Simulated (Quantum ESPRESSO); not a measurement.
# Bands by layer and vacuum level of bilayer MgCl2, part 2 of 6

How far below the vacuum do the levels of bilayer MgCl2 lie, and where along the normal do they sit?

Quantum ESPRESSO 7.5; DFT, PBEsol, plane waves, ultrasoft GBRV pseudopotentials, scalar-relativistic.

So far, gap on the k-mesh (eV): step 2 (the crystal that the slab is cut from) 4.77.

### Step 3. Relaxation

System of this step: MgCl2. The cell holds 6 atoms: 4 Cl and 2 Mg. Its edges and angles: a = 3.933 Å, b = 3.933 Å, c = 23.326 Å, α = 90.0°, β = 90.0°, γ = 90.0°. It derives from MgCl2. How the cell was made: sheets cut from a layered crystal; 2 sheets. Regions: L1, 1 atom (1 Cl); L2, 1 atom (1 Mg); L3, 1 atom (1 Cl); rest, 3 atoms (2 Cl and 1 Mg). Vacuum lies along c.

The cut or typed positions aren't at rest, and spectra shift with geometry, so the relaxation comes first. A dispersion term is on, which sets the spacing of the sheets.

relax.in reads:

```
&control
  calculation = 'relax'
  prefix = 'pes'
  outdir = './tmp'
  pseudo_dir = './pp'
  tprnfor = .true.
  nstep = 45
  forc_conv_thr = 0.00117
/
&system
  ibrav = 0
  nat = 6
  ntyp = 2
  ecutwfc = 40.0
  ecutrho = 200.0
  occupations = 'smearing'
  nbnd = 32
  smearing = 'fd'
  degauss = 0.00147
  vdw_corr = 'dft-d3'
  dftd3_version = 4
/
&electrons
  conv_thr = 3.6e-08
  mixing_beta = 0.3
  electron_maxstep = 120
  mixing_mode = 'local-TF'
/
&ions
/
ATOMIC_SPECIES
Cl 35.4500 cl_pbesol_v1.4.uspp.F.UPF
Mg 24.3050 mg_pbesol_v1.4.uspp.F.UPF
CELL_PARAMETERS angstrom
 3.933483000 0.000000000 0.000000000
 0.000000000 3.933483000 0.000000000
 0.000000000 0.000000000 23.326277905
ATOMIC_POSITIONS crystal
Cl 0.000000000 0.500000000 0.678474207
Mg 0.500000000 0.500000000 0.621415320
Cl 0.500000000 0.000000000 0.564356433
Cl 0.000000000 0.500000000 0.435643567
Mg 0.500000000 0.500000000 0.378584680
Cl 0.500000000 0.000000000 0.321525793
K_POINTS automatic
6 6 1 0 0 0
```

Run with:

```sh
$ OMP_NUM_THREADS=1 mpirun -n 4 pw.x -nk 4 -in relax.in > relax.out
```

What it wrote:

```text
[banner, memory and clock lines left out]
Program PWSCF v.7.5 starts

          URL

     Message from routine setup:
     using ibrav=0 with symmetry is DISCOURAGED, use correct ibrav instead

     G-vector sticks info

     bravais-lattice index     =            0
     lattice parameter (alat)  =       7.4332  a.u.
     unit-cell volume          =    2435.5475 (a.u.)^3
     number of atoms/cell      =            6
     number of atomic types    =            2
     number of electrons       =        48.00
     number of Kohn-Sham states=           32
     kinetic-energy cutoff     =      40.0000  Ry
     charge density cutoff     =     200.0000  Ry
     scf convergence threshold =      3.6E-08
     mixing beta               =       0.3000
     number of iterations used =            8  local-TF  mixing
     energy convergence thresh.=      1.0E-04
     force convergence thresh. =      1.2E-03
     Exchange-correlation= SLA  PW   PSX  PSC
                           (   1   4  10   8   0   0   0)
     nstep                     =           45

     celldm(1)=   7.433206  celldm(2)=   0.000000  celldm(3)=   0.000000
     celldm(4)=   0.000000  celldm(5)=   0.000000  celldm(6)=   0.000000

     crystal axes: (cart. coord. in units of alat)
               a(1) = (   1.000000   0.000000   0.000000 )
               a(2) = (   0.000000   1.000000   0.000000 )
               a(3) = (   0.000000   0.000000   5.930184 )

     reciprocal axes: (cart. coord. in units 2 pi/alat)
               b(1) = (  1.000000  0.000000  0.000000 )
               b(2) = (  0.000000  1.000000  0.000000 )
               b(3) = (  0.000000  0.000000  0.168629 )

     PseudoPot. # 1 for Cl read from file:
     ./pp/cl_pbesol_v1.4.uspp.F.UPF
     Pseudo is Ultrasoft + core correction, Zval =  7.0
     Generated by new atomic code, or converted to UPF format
     Using radial grid of  909 points,  6 beta functions with:
                l(1) =   0
                l(2) =   0
                l(3) =   1
                l(4) =   1
                l(5) =   2
                l(6) =   2
     Q(r) pseudized with  8 coefficients,  rinner =    1.300   1.300   1.300
                                                       1.300   1.300

     PseudoPot. # 2 for Mg read from file:
     ./pp/mg_pbesol_v1.4.uspp.F.UPF
     Pseudo is Ultrasoft, Zval = 10.0
     Generated by new atomic code, or converted to UPF format
     Using radial grid of  821 points,  7 beta functions with:
                l(1) =   0
                l(2) =   0
                l(3) =   0
                l(4) =   1
                l(5) =   1
                l(6) =   2
                l(7) =   2
     Q(r) pseudized with  8 coefficients,  rinner =    1.200   1.200   1.200
                                                       1.200   1.200

     atomic species   valence    mass     pseudopotential
     Cl                7.00    35.45000     Cl( 1.00)
     Mg               10.00    24.30500     Mg( 1.00)

      8 Sym. Ops. (no inversion) found

   Cartesian axes

     site n.     atom                  positions (alat units)
         1        Cl     tau(   1) = (   0.0000000   0.5000000   4.0234769  )
         2        Mg     tau(   2) = (   0.5000000   0.5000000   3.6851072  )
         3        Cl     tau(   3) = (   0.5000000   0.0000000   3.3467375  )
         4        Cl     tau(   4) = (   0.0000000   0.5000000   2.5834465  )
         5        Mg     tau(   5) = (   0.5000000   0.5000000   2.2450768  )
         6        Cl     tau(   6) = (   0.5000000   0.0000000   1.9067071  )

     DFT-D3 Dispersion Correction (3-body terms):
       Reference C6 values for interpolation:

         atom   Coordination number   C6
         Mg         0.000          1366.75
         Mg         0.963           902.54
         Mg         1.950           351.12
         Cl         0.000           184.69
         Cl         0.997           180.80

       Values used:

         atom   Coordination number  R0_AB[au]  C6      C8
         Cl         2.034            2.933    180.80   7543.50
         Mg         4.307            3.292    351.12  31436.69
         Cl         2.055            2.933    180.80   7543.50
         Cl         2.055            2.933    180.80   7543.50
         Mg         4.307            3.292    351.12  31436.69
         Cl         2.034            2.933    180.80   7543.50

         Molecular C6 ( Ry / a.u.^6 ) =      8078.26

     number of k points=    10  Fermi-Dirac smearing, width (Ry)=  0.0015
                       cart. coord. in units 2pi/alat
        k(    1) = (   0.0000000   0.0000000   0.0000000), wk =   0.0555556
        k(    2) = (   0.0000000   0.1666667   0.0000000), wk =   0.2222222
        k(    3) = (   0.0000000   0.3333333   0.0000000), wk =   0.2222222
        k(    4) = (   0.0000000  -0.5000000   0.0000000), wk =   0.1111111
        k(    5) = (   0.1666667   0.1666667   0.0000000), wk =   0.2222222
        k(    6) = (   0.1666667   0.3333333   0.0000000), wk =   0.4444444
        k(    7) = (   0.1666667  -0.5000000   0.0000000), wk =   0.2222222
        k(    8) = (   0.3333333   0.3333333   0.0000000), wk =   0.2222222
        k(    9) = (   0.3333333  -0.5000000   0.0000000), wk =   0.2222222
        k(   10) = (  -0.5000000  -0.5000000   0.0000000), wk =   0.0555556

     Dense  grid:   116283 G-vectors     FFT dimensions: (  36,  36, 200)

     Smooth grid:    83057 G-vectors     FFT dimensions: (  30,  30, 180)

     Initial potential from superposition of free atoms

     starting charge      47.3995, renormalised to      48.0000

     negative rho (up, down):  6.441E-02 0.000E+00
     Starting wfcs are   26 randomized atomic wfcs +    6 random wfcs

     per-process dynamical memory:    97.7 Mb

     Self-consistent Calculation

     iteration #  1     ecut=    40.00 Ry     beta= 0.30
     Davidson diagonalization with overlap
     ethr =  1.00E-02,  avg # of iterations =  7.1

     Threshold (ethr) on eigenvalues was too large:
     Diagonalizing with lowered threshold

     Davidson diagonalization with overlap
     ethr =  4.53E-04,  avg # of iterations =  4.3

     negative rho (up, down):  6.496E-02 0.000E+00

     total energy              =    -383.92067084 Ry
     estimated scf accuracy    <       0.21672209 Ry

     iteration #  2     ecut=    40.00 Ry     beta= 0.30
     Davidson diagonalization with overlap
     ethr =  4.52E-04,  avg # of iterations =  1.0

     negative rho (up, down):  6.571E-02 0.000E+00

     total energy              =    -383.84576126 Ry
     estimated scf accuracy    <       0.14242201 Ry

[...]
Threshold (ethr) on eigenvalues was too large:
     Diagonalizing with lowered threshold

[...]
[... cut ...]
dynamical memory:   109.7 Mb

     Self-consistent Calculation

[...]
End of self-consistent calculation

[...]
k = 0.0000-0.5000 0.0000 ( 10346 PWs)   bands (ev):

[...]
k = 0.1667 0.3333 0.0000 ( 10411 PWs)   bands (ev):

[...]
k = 0.1667-0.5000 0.0000 ( 10372 PWs)   bands (ev):

[...]
k = 0.3333 0.3333 0.0000 ( 10402 PWs)   bands (ev):

[...]
k = 0.3333-0.5000 0.0000 ( 10356 PWs)   bands (ev):

[...]
k =-0.5000-0.5000 0.0000 ( 10372 PWs)   bands (ev):

[...]
the Fermi energy is    -2.0016 ev

!    total energy              =    -383.86523603 Ry
[...]
smearing contrib. (-TS)   =       0.00000000 Ry
     internal energy E=F+TS    =    -383.86523603 Ry

     The total energy is F=E-TS. E is the sum of the following terms:
     one-electron contribution =   -1494.08179644 Ry
     hartree contribution      =     743.79976592 Ry
     xc contribution           =     -70.77136801 Ry
     ewald contribution        =     437.23796546 Ry
     DFT-D3 Dispersion         =      -0.04980296 Ry

     convergence has been achieved in  12 iterations

[...]
Forces acting on atoms (cartesian axes, Ry/au):

[...]
atom    4 type  1   force =     0.00000000    0.00000000    0.00261790
     atom    5 type  2   force =     0.00000000    0.00000000    0.00307698
     atom    6 type  1   force =     0.00000000    0.00000000   -0.00265965

     Total force =     0.006840     Total SCF correction =     0.000019
     Energy error            =      1.8E-04 Ry
     Gradient error          =      3.1E-03 Ry/Bohr

     number of scf cycles    =  14
     number of bfgs steps    =  13

     energy             old  =    -383.8650604856 Ry
     energy             new  =    -383.8652360333 Ry

     CASE: energy            _new < energy            _old

     new trust radius        =       0.0656959186 bohr
     new conv_thr            =       0.0000000006 Ry

ATOMIC_POSITIONS (crystal)
Cl               0.0000000000        0.5000000000        0.6726384319
Mg               0.5000000000        0.5000000000        0.6176019945
Cl               0.5000000000        0.0000000000        0.5620565565
Cl               0.0000000000        0.5000000000        0.4379434435
Mg               0.5000000000        0.5000000000        0.3823980055
Cl               0.5000000000        0.0000000000        0.3273615681

     XML data file
     NEW-OLD atomic charge density approx. for the potential

[...]
per-process dynamical memory:   109.7 Mb

     Self-consistent Calculation

[...]
total energy              =    -383.86549438 Ry
[...]
iteration #  6     ecut=    40.00 Ry     beta= 0.30
     Davidson diagonalization with overlap
     ethr =  1.99E-08,  avg # of iterations =  1.4

[...]
total energy              =    -383.86549528 Ry
     estimated scf accuracy    <       0.00000498 Ry

     iteration #  7     ecut=    40.00 Ry     beta= 0.30
     Davidson diagonalization with overlap
     ethr =  1.04E-08,  avg # of iterations =  2.0

     negative rho (up, down):  5.967E-02 0.000E+00

     total energy              =    -383.86549662 Ry
     estimated scf accuracy    <       0.00000041 Ry

     iteration #  8     ecut=    40.00 Ry     beta= 0.30
     Davidson diagonalization with overlap
     ethr =  8.49E-10,  avg # of iterations =  2.0

     negative rho (up, down):  5.972E-02 0.000E+00

     total energy              =    -383.86549797 Ry
     estimated scf accuracy    <       0.00000033 Ry

     iteration #  9     ecut=    40.00 Ry     beta= 0.30
     Davidson diagonalization with overlap
     ethr =  6.80E-10,  avg # of iterations =  2.7

     negative rho (up, down):  5.973E-02 0.000E+00

     total energy              =    -383.86549805 Ry
     estimated scf accuracy    <       0.00000012 Ry

     iteration # 10     ecut=    40.00 Ry     beta= 0.30
     Davidson diagonalization with overlap
     ethr =  2.40E-10,  avg # of iterations =  2.0

     negative rho (up, down):  5.973E-02 0.000E+00

     total energy              =    -383.86549804 Ry
     estimated scf accuracy    <       0.00000003 Ry

     iteration # 11     ecut=    40.00 Ry     beta= 0.30
     Davidson diagonalization with overlap
     ethr =  5.45E-11,  avg # of iterations =  2.7

     negative rho (up, down):  5.973E-02 0.000E+00

     total energy              =    -383.86549806 Ry
     estimated scf accuracy    <          8.5E-09 Ry

     iteration # 12     ecut=    40.00 Ry     beta= 0.30
     Davidson diagonalization with overlap
     ethr =  1.77E-11,  avg # of iterations =  1.5

     negative rho (up, down):  5.973E-02 0.000E+00

     total energy              =    -383.86549806 Ry
     estimated scf accuracy    <          2.6E-09 Ry

     iteration # 13     ecut=    40.00 Ry     beta= 0.30
     Davidson diagonalization with overlap
     ethr =  5.41E-12,  avg # of iterations =  2.0

     negative rho (up, down):  5.972E-02 0.000E+00

     End of self-consistent calculation

          k = 0.0000 0.0000 0.0000 ( 10465 PWs)   bands (ev):

[...]
k = 0.0000 0.1667 0.0000 ( 10475 PWs)   bands (ev):

[...]
k = 0.0000 0.3333 0.0000 ( 10395 PWs)   bands (ev):

[...]
k = 0.0000-0.5000 0.0000 ( 10346 PWs)   bands (ev):

[...]
k = 0.1667 0.1667 0.0000 ( 10447 PWs)   bands (ev):

[...]
k = 0.1667 0.3333 0.0000 ( 10411 PWs)   bands (ev):

[...]
k = 0.1667-0.5000 0.0000 ( 10372 PWs)   bands (ev):

[...]
k = 0.3333 0.3333 0.0000 ( 10402 PWs)   bands (ev):

[...]
k = 0.3333-0.5000 0.0000 ( 10356 PWs)   bands (ev):

   -77.3037 -77.3037 -44.2859 -44.2859 -44.2605 -44.2602 -44.2600 -44.2596
   -16.9272 -16.9116 -16.8941 -16.8786  -7.1405  -7.0727  -6.1393  -5.9740
    -5.7289  -5.6856  -5.1843  -5.1737  -5.1623  -5.1224  -4.6550  -4.5543
     2.8417   2.8943   3.2918   3.3587   4.1148   4.2540   5.2938   5.4562

          k =-0.5000-0.5000 0.0000 ( 10372 PWs)   bands (ev):

   -77.3037 -77.3037 -44.2858 -44.2858 -44.2605 -44.2605 -44.2601 -44.2601
   -16.8896 -16.8896 -16.8565 -16.8565  -7.2646  -7.1475  -6.1694  -5.9904
    -5.7029  -5.5650  -5.2629  -5.2629  -5.2026  -5.2026  -4.8135  -4.6104
     2.5258   2.5258   3.0327   3.0327   3.9303   4.4339   5.1276   5.6303

     the Fermi energy is    -1.9823 ev

!    total energy              =    -383.86549806 Ry
     estimated scf accuracy    <          1.6E-10 Ry
     smearing contrib. (-TS)   =       0.00000000 Ry
     internal energy E=F+TS    =    -383.86549806 Ry

     The total energy is F=E-TS. E is the sum of the following terms:
     one-electron contribution =   -1510.79140681 Ry
     hartree contribution      =     752.16553655 Ry
     xc contribution           =     -70.77582171 Ry
     ewald contribution        =     445.58633540 Ry
     DFT-D3 Dispersion         =      -0.05014149 Ry

     convergence has been achieved in  13 iterations

     negative rho (up, down):  5.972E-02 0.000E+00

     Forces acting on atoms (cartesian axes, Ry/au):

     atom    1 type  1   force =     0.00000000    0.00000000    0.00368611
     atom    2 type  2   force =     0.00000000    0.00000000   -0.00397968
     atom    3 type  1   force =     0.00000000    0.00000000   -0.00274773
     atom    4 type  1   force =     0.00000000    0.00000000    0.00274773
     atom    5 type  2   force =     0.00000000    0.00000000    0.00397968
     atom    6 type  1   f
```

Run time: 9.9 min. Hardware: 4 MPI ranks of Arm Neoverse V2, shared host.

The steps of the relaxation:

```
step  energy less that of the first step (eV)  largest force (eV/Å)
   1                                   0.0000                0.1415
   2                                  -0.0013                0.1321
   3                                  -0.0025                0.1195
   4                                  -0.0040                0.1019
   5                                  -0.0056                0.0758
   6                                  -0.0070                0.0370
   7                                  -0.0072                0.0442
   8                                  -0.0074                0.0494
   9                                  -0.0076                0.0527
  10                                  -0.0080                0.0558
  11                                  -0.0087                0.0587
  12                                  -0.0097                0.0615
  13                                  -0.0113                0.0644
  14                                  -0.0137                0.0791
  15                                  -0.0173                0.1023
  16                                  -0.0225                0.1315
  17                                  -0.0292                0.1736
  18                                  -0.0357                0.2247
  19                                  -0.0386                0.2151
  20                                  -0.0442                0.1394
  21                                  -0.0480                0.0208
  22                                  -0.0482                0.0020
```

The atoms that moved most (Å):

```
atom     dx     dy      dz  length
 Cl6  0.000  0.000   0.410   0.410
 Cl1  0.000  0.000  -0.410   0.410
 Mg2  0.000  0.000  -0.381   0.381
 Mg5  0.000  0.000   0.381   0.381
 Cl4  0.000  0.000   0.340   0.340
 Cl3  0.000  0.000  -0.340   0.340
```

Final coordinates:

```cif
data_structure
_symmetry_space_group_name_H-M 'P 1'
_symmetry_Int_Tables_number 1
_cell_length_a 3.9335
_cell_length_b 3.9335
_cell_length_c 23.3263
_cell_angle_alpha 90.000
_cell_angle_beta 90.000
_cell_angle_gamma 90.000
_cell_volume 360.91
loop_
_atom_site_label
_atom_site_type_symbol
_atom_site_fract_x
_atom_site_fract_y
_atom_site_fract_z
_atom_site_occupancy
Cl1 Cl 0.00000 0.50000 0.66090 1
Mg2 Mg 0.50000 0.50000 0.60510 1
Cl3 Cl 0.50000 0.00000 0.54978 1
Cl4 Cl 0.00000 0.50000 0.45022 1
Mg5 Mg 0.50000 0.50000 0.39490 1
Cl6 Cl 0.50000 0.00000 0.33910 1
```

Numbers from this step:

| Property | Result |
| --- | --- |
| free energy | -5222.7870 eV |
| Fermi energy | -1.993 eV |
| gap on the k-mesh | 5.040 eV |

The relaxation ends 8.0 meV an atom lower, with a largest force of 0.0020 eV/Å.

[end of part 2 of 6]

[Logs are printed without paths, hosts, clocks, repeated set-up lines and the standing remarks that a program may print on its own settings, such as how far it seeks lower states.]

[Hosts, paths, dates, database ids (printed as entryN), source tags and the programs' standing remarks are cut or masked in the printed files.]

[Maps of the electrostatic potential energy from the unnamed code leave out the sawtooth potential of an applied field or a dipole correction, so their vacuum need not be flat; work functions include it.]
